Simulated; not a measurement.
# CrTe: which magnetic order is lowest, part 2 of 2

Aim: find out whether CrTe carries moments, and which collinear order costs least.

Plane-wave spin-polarised DFT; first run at PBEsol with U = 3.5 eV on Cr d; each input names its own settings.

So far, largest site moment (μB): step 2 (start 1: ferro ++) 3.86; step 3 (start 2: antiferro +−) 3.81.

## 4. Start 3: antiferro q=(0,1/2,0) +−+−

Level of this step: PBEsol with U = 3.5 eV on Cr d; plane-wave spin-polarised DFT, collinear, PAW, self-consistent single point; PAW set soft_1.

Wavevectors q are in fractions of the reciprocal vectors of the first cell as typed.

The shells start from the occupation matrices of the lowest run so far, in the hope that the orders share one orbital state.

The cell is doubled to 8 atoms to hold this order.

input.yaml

```yaml
crystal:
  lattice:
    - [3.981, 0.0, 0.0]
    - [-3.981, 6.895294265, 0.0]
    - [0.0, 0.0, 6.211]
  atoms:
    - { symbol: Cr, position: [0.0, 0.0, 0.0], spin: 3.0 }
    - { symbol: Cr, position: [0.0, 0.5, 0.0], spin: -3.0 }
    - { symbol: Cr, position: [0.0, 0.0, 0.5], spin: 3.0 }
    - { symbol: Cr, position: [0.0, 0.5, 0.5], spin: -3.0 }
    - { symbol: Te, position: [0.3333333333, 0.3333333334, 0.25] }
    - { symbol: Te, position: [0.3333333333, 0.8333333333, 0.25] }
    - { symbol: Te, position: [0.6666666667, 0.1666666666, 0.75] }
    - { symbol: Te, position: [0.6666666667, 0.6666666666, 0.75] }
magnetization:
  spin_polarized: true
kpoints:
  mp_grid: { grid: [8, 4, 6] }
hamiltonian:
  xc: pbesol
  hubbard:
    occupation_matrices:
      a0_more:
        matrix:
          - [0.976, 0.0, 0.0, 0.0, 0.0]
          - [0.0, 0.889, 0.0, 0.0, -0.0668]
          - [0.0, 0.0, 0.889, -0.0668, 0.0]
          - [0.0, 0.0, -0.0668, 0.9343, 0.0]
          - [0.0, -0.0668, 0.0, 0.0, 0.9343]
      a0_less:
        matrix:
          - [0.0442, 0.0, 0.0, 0.0, 0.0]
          - [0.0, 0.1026, 0.0, 0.0, 0.0491]
          - [0.0, 0.0, 0.1026, 0.0491, 0.0]
          - [0.0, 0.0, 0.0491, 0.0695, 0.0]
          - [0.0, 0.0491, 0.0, 0.0, 0.0695]
      a1_more:
        matrix:
          - [0.976, 0.0, 0.0, 0.0, 0.0]
          - [0.0, 0.889, 0.0, 0.0, 0.0668]
          - [0.0, 0.0, 0.889, 0.0668, 0.0]
          - [0.0, 0.0, 0.0668, 0.9343, 0.0]
          - [0.0, 0.0668, 0.0, 0.0, 0.9343]
      a1_less:
        matrix:
          - [0.0442, 0.0, 0.0, 0.0, 0.0]
          - [0.0, 0.1026, 0.0, 0.0, -0.0491]
          - [0.0, 0.0, 0.1026, -0.0491, 0.0]
          - [0.0, 0.0, -0.0491, 0.0695, 0.0]
          - [0.0, -0.0491, 0.0, 0.0, 0.0695]
    sites:
      - { site: 0, l: d, u_eff: 3.5, starting_ns: [{ spin: up, occupation_matrix: a0_more }, { spin: down, occupation_matrix: a0_less }] }
      - { site: 1, l: d, u_eff: 3.5, starting_ns: [{ spin: up, occupation_matrix: a0_less }, { spin: down, occupation_matrix: a0_more }] }
      - { site: 2, l: d, u_eff: 3.5, starting_ns: [{ spin: up, occupation_matrix: a1_more }, { spin: down, occupation_matrix: a1_less }] }
      - { site: 3, l: d, u_eff: 3.5, starting_ns: [{ spin: up, occupation_matrix: a1_less }, { spin: down, occupation_matrix: a1_more }] }
    projectors: ortho-atomic
  pseudopotentials: { kind: paw, paw: { folder: soft_1 }, xc_functional: pbe }
scf:
  occupations: { method: fermi_dirac, width: 0.05 }
  lower_state_search: "off"
checkpoint:
  write: ground.run
  compress: false
  write_wavefunctions: false
  write_every: 100000
```

Run with:

```bash
> dft run input.yaml --threads 4 --pin off --max-ram 8192MiB --backend cpu --events-out ev --progress --plain --runs-dir out
```

Numbers of over 12 decimals in the logs are rounded to 6 here.

What it wrote:

```text
[...]
Crystal: 8 atoms, lattice volume = 170.493 Å³
Basis set: ecut = 420 eV, 3351 PW (Γ)
Bands: 80, of which v1, the nominal top of the filled ones, is band 60 counted from 1 (59 counted from 0)
Symmetry: 8 space group operations
[...]
k-points: 52 of 192
[...]
Starting moments: Σ|m| = 12 μB on 4 of 8 sites
[...]
Free energy (F): -40995.991494 eV
[...]
Internal energy: -40995.953145 eV  (E = F + TS)
E sigma→0 (E₀):  -40995.972319 eV
Entropy (-TS):   -0.038349 eV (-4.794 meV/atom)
Fermi energy:    12.984544 eV
[...]
--- Specified on-site occupations, and those of the state reported ---
  electrons in the specified blocks: 20.0440 specified, 20.0172 found
[...]
Occupation matrices written to <dir>
[key lines of the parts left out:]
SCF converged after 14 iterations
Magnetization: 0.0000 μB (60.0000 up, 60.0000 down)
```

Elapsed: 8.9 s, on 4 threads of AMD EPYC 9R45, shared host; peak memory 1.5 GiB; 34 s of CPU time.

Site moment by atom:

| atom | site moment (μB) |
| --- | --- |
| Cr1 | 3.80 |
| Cr2 | -3.80 |
| Cr3 | 3.80 |
| Cr4 | -3.80 |
| Te5 | 0.04 |
| Te6 | -0.04 |
| Te7 | -0.04 |
| Te8 | 0.04 |

The run ends antiferromagnetic, with moments up to 3.80 μB, 102 meV an atom above the first run in free energy.

## 5. Start 4: antiferro q=(0,0,1/2) +−+−

The density is converged from the given moments; the state reached depends on that start.

The shells start from the occupation matrices of the lowest run so far, in the hope that the orders share one orbital state.

The cell is doubled to 8 atoms to hold this order.

This run holds the same structure in another cell (b 7.962 → 3.981 Å, c 6.211 → 12.422 Å).

Edit input.yaml of step 4 so:

```diff
@@ -3,13 +3,13 @@
     - [3.981, 0.0, 0.0]
-    - [-3.981, 6.895294265, 0.0]
-    - [0.0, 0.0, 6.211]
+    - [-1.9905, 3.4476471325, 0.0]
+    - [0.0, 0.0, 12.422]
   atoms:
     - { symbol: Cr, position: [0.0, 0.0, 0.0], spin: 3.0 }
-    - { symbol: Cr, position: [0.0, 0.5, 0.0], spin: -3.0 }
-    - { symbol: Cr, position: [0.0, 0.0, 0.5], spin: 3.0 }
-    - { symbol: Cr, position: [0.0, 0.5, 0.5], spin: -3.0 }
-    - { symbol: Te, position: [0.3333333333, 0.3333333334, 0.25] }
-    - { symbol: Te, position: [0.3333333333, 0.8333333333, 0.25] }
-    - { symbol: Te, position: [0.6666666667, 0.1666666666, 0.75] }
-    - { symbol: Te, position: [0.6666666667, 0.6666666666, 0.75] }
+    - { symbol: Cr, position: [0.0, 0.0, 0.5], spin: -3.0 }
+    - { symbol: Cr, position: [0.0, 0.0, 0.25], spin: 3.0 }
+    - { symbol: Cr, position: [0.0, 0.0, 0.75], spin: -3.0 }
+    - { symbol: Te, position: [0.3333333333, 0.6666666667, 0.125] }
+    - { symbol: Te, position: [0.3333333333, 0.6666666667, 0.625] }
+    - { symbol: Te, position: [0.6666666667, 0.3333333333, 0.375] }
+    - { symbol: Te, position: [0.6666666667, 0.3333333333, 0.875] }
 magnetization:
@@ -17,3 +17,3 @@
 kpoints:
-  mp_grid: { grid: [8, 4, 6] }
+  mp_grid: { grid: [8, 8, 3] }
 hamiltonian:
```

What it wrote:

```text
[...]
Crystal: 8 atoms, lattice volume = 170.493 Å³
Basis set: ecut = 420 eV, 3365 PW (Γ)
Bands: 80, of which v1, the nominal top of the filled ones, is band 60 counted from 1 (59 counted from 0)
Symmetry: 12 space group operations
[...]
k-points: 20 of 192 (time reversal used)
[...]
Starting moments: Σ|m| = 12 μB on 4 of 8 sites
[...]
Free energy (F): -40996.262528 eV
[...]
Internal energy: -40996.240461 eV  (E = F + TS)
E sigma→0 (E₀):  -40996.251494 eV
Entropy (-TS):   -0.022067 eV (-2.758 meV/atom)
Fermi energy:    12.997841 eV
[...]
--- Specified on-site occupations, and those of the state reported ---
  electrons in the specified blocks: 20.0440 specified, 20.0375 found
[...]
Occupation matrices written to <dir>
[key lines of the parts left out:]
SCF converged after 13 iterations
Magnetization: 0.0000 μB (60.0000 up, 60.0000 down)
```

It took 3.5 s on 4 threads; peak memory 0.84 GiB; 13 s of CPU time.

The run ends antiferromagnetic, with moments up to 3.84 μB, 68.3 meV an atom above the first run in free energy.

## 6. Order 5, typed as antiferro q=(0,1/2,1/2) +−+−

A self-consistent run from these starting moments shows which magnetic state they lead to.

The shells start from the occupation matrices of the lowest run so far, in the hope that the orders share one orbital state.

This order needs a doubled cell of 8 atoms.

This run holds the same structure in another cell (b 3.981 → 7.962 Å, c 12.422 → 7.377 Å, α 90.0 → 57.3°, β 90.0 → 105.7°).

Edit input.yaml of step 5 so:

```diff
@@ -3,13 +3,13 @@
     - [3.981, 0.0, 0.0]
-    - [-1.9905, 3.4476471325, 0.0]
-    - [0.0, 0.0, 12.422]
+    - [-3.981, 6.895294265, 0.0]
+    - [-1.9905, 3.4476471325, 6.211]
   atoms:
     - { symbol: Cr, position: [0.0, 0.0, 0.0], spin: 3.0 }
-    - { symbol: Cr, position: [0.0, 0.0, 0.5], spin: -3.0 }
-    - { symbol: Cr, position: [0.0, 0.0, 0.25], spin: 3.0 }
-    - { symbol: Cr, position: [0.0, 0.0, 0.75], spin: -3.0 }
-    - { symbol: Te, position: [0.3333333333, 0.6666666667, 0.125] }
-    - { symbol: Te, position: [0.3333333333, 0.6666666667, 0.625] }
-    - { symbol: Te, position: [0.6666666667, 0.3333333333, 0.375] }
-    - { symbol: Te, position: [0.6666666667, 0.3333333333, 0.875] }
+    - { symbol: Cr, position: [0.0, 0.5, 0.0], spin: -3.0 }
+    - { symbol: Cr, position: [0.0, 0.75, 0.5], spin: 3.0 }
+    - { symbol: Cr, position: [0.0, 0.25, 0.5], spin: -3.0 }
+    - { symbol: Te, position: [0.3333333333, 0.2083333333, 0.25] }
+    - { symbol: Te, position: [0.3333333333, 0.7083333333, 0.25] }
+    - { symbol: Te, position: [0.6666666667, 0.7916666666, 0.75] }
+    - { symbol: Te, position: [0.6666666667, 0.2916666666, 0.75] }
 magnetization:
@@ -17,3 +17,3 @@
 kpoints:
-  mp_grid: { grid: [8, 8, 3] }
+  mp_grid: { grid: [10, 5, 10] }
 hamiltonian:
```

What it wrote:

```text
[...]
Crystal: 8 atoms, lattice volume = 170.493 Å³
Basis set: ecut = 420 eV, 3373 PW (Γ)
Bands: 80, of which v1, the nominal top of the filled ones, is band 60 counted from 1 (59 counted from 0)
Symmetry: 4 space group operations
[...]
k-points: 93 of 500 (time reversal used)
[...]
Starting moments: Σ|m| = 12 μB on 4 of 8 sites
[...]
Free energy (F): -40996.210955 eV
[...]
Internal energy: -40996.187194 eV  (E = F + TS)
E sigma→0 (E₀):  -40996.199074 eV
Entropy (-TS):   -0.023761 eV (-2.970 meV/atom)
Fermi energy:    12.865521 eV
[...]
--- Specified on-site occupations, and those of the state reported ---
  electrons in the specified blocks: 20.0440 specified, 20.0514 found
[...]
Occupation matrices written to <dir>
[key lines of the parts left out:]
SCF converged after 13 iterations
Magnetization: 0.0000 μB (60.0000 up, 60.0000 down)
```

The job ended after 15 s (4 threads; peak memory 2 GiB; 58 s of CPU time).

The run ends antiferromagnetic, with moments up to 3.81 μB, 74.8 meV an atom above the first run in free energy.

## 7. Ranking

Lowest of the starts tried; no proof of the ground state. Ranking, by row:

| typed order | final state | order kept | energy over the lowest (meV an atom) | energy (meV a magnetic atom) | largest moment (μB) | net moment (μB a cell) | atoms |
| --- | --- | --- | --- | --- | --- | --- | --- |
| ferro ++ | ferromagnetic | yes | 0 | 0 | 3.862 | 8 | 4 |
| antiferro q=(0,0,1/2) +-+- | antiferromagnetic | yes | 68.34 | 136.7 | 3.835 | 0 | 8 |
| antiferro q=(0,1/2,1/2) +-+- | antiferromagnetic | yes | 74.78 | 149.6 | 3.805 | 0 | 8 |
| antiferro q=(0,1/2,0) +-+- | antiferromagnetic | yes | 102.2 | 204.4 | 3.804 | 0 | 8 |
| antiferro +- | antiferromagnetic | yes | 140.2 | 280.4 | 3.81 | 0 | 4 |

## 8. Against a Heisenberg model

Couplings from a run on the lowest state (constrained moments), the nearest shells, then any above a tenth of the largest J:

| pair | distance (Å) | mean J (meV) | range within the shell (meV) |
| --- | --- | --- | --- |
| Cr–Cr | 3.11 | -13.1 | 0 |
| Cr–Cr | 3.98 | 3.03 | 0 |
| Cr–Cr | 5.05 | 5.92 | 0 |
| Cr–Cr | 6.21 | 1.17 | 0 |
| Cr–Cr | 6.90 | 0.0964 | 0 |
| Cr–Cr | 7.38 | 0.904 | 0 |
| Cr–Cr | 7.56 | 0.512 | 0 |
| Cr–Cr | 7.96 | 0.256 | 0 |
| Cr–Cr | 9.28 | 0.883 | 1.5 |

With E = −Σ J e·e over ordered pairs, summed pair by pair out to 11.59 Å, the orders cost (meV a magnetic atom):

| typed order | self-consistent | from the couplings |
| --- | --- | --- |
| ferro ++ | 0.0 | 0.0 |
| antiferro q=(0,0,1/2) +-+- | 136.7 | 108.8 |
| antiferro q=(0,1/2,1/2) +-+- | 149.6 | 105.2 |
| antiferro q=(0,1/2,0) +-+- | 204.4 | 159.2 |
| antiferro +- | 280.4 | 113.3 |

## 9. Outcome

```
lowest state found                : ferromagnetic (typed ferro ++)
largest site moment in that state : 3.86 μB
net moment a cell in that state   : 8 μB
next state                        : antiferromagnetic, 137 meV a magnetic atom higher
```

What this shows: Of the runs that finished, the ferromagnetic state from the start «ferro ++» lies lowest, with moments up to 3.86 μB, 137 meV a magnetic atom below the next, an antiferromagnetic state. The moments on Cr change by no more than 2 % between the orders, so they keep their size. The couplings rank the orders otherwise than the self-consistent runs; why was not tested.

Caveats: The k meshes of the cells are not all equivalent, which blurs small differences. Only free energies at a smearing of 0.05 eV are compared; with states at the Fermi level the differences shift at zero width. Only 5 distinct collinear end states were compared; further patterns, canted and longer-period orders are not in the ranking. Computed site moments are spin alone, and a bulk measurement is set against the net moment of the parallel state; measured ones hold the orbital part as well. The cell is a database entry; whether it is the phase that this substance takes at low temperature was not checked, so the results belong to this structure alone. This state has no gap, for one spin at least. Whether the real crystal is a metal was not checked: correlation or a distortion that this level or cell lacks can open a gap in such compounds, and a U can create order in a metal.

Comparison with the measured values:

| quantity | measured | PBEsol with U = 3.5 eV on Cr d |
| --- | --- | --- |
| moment (net of the parallel state, a Cr) (μB) | 2.3 | 4.00 (+73.9 %) |

Measured values from pmc:8478980 (2021).

How well it matches: The moment is off by +73.9 %. No cell relaxation is part of this session.

[Logs and program files are shortened in this print: banners, set-up blocks, solver, clock and traceback lines can be left out without a mark of their own.]

[Logs are printed without paths, hosts, clocks, repeated set-up lines and the standing remarks that a program may print on its own settings, such as how far it seeks lower states.]

[Hosts, paths, dates, database ids (printed as entryN), source tags and the programs' standing remarks are cut or masked in the printed files.]

[Where a cell is said to come from a database of computed structures, the database is the Materials Project.]
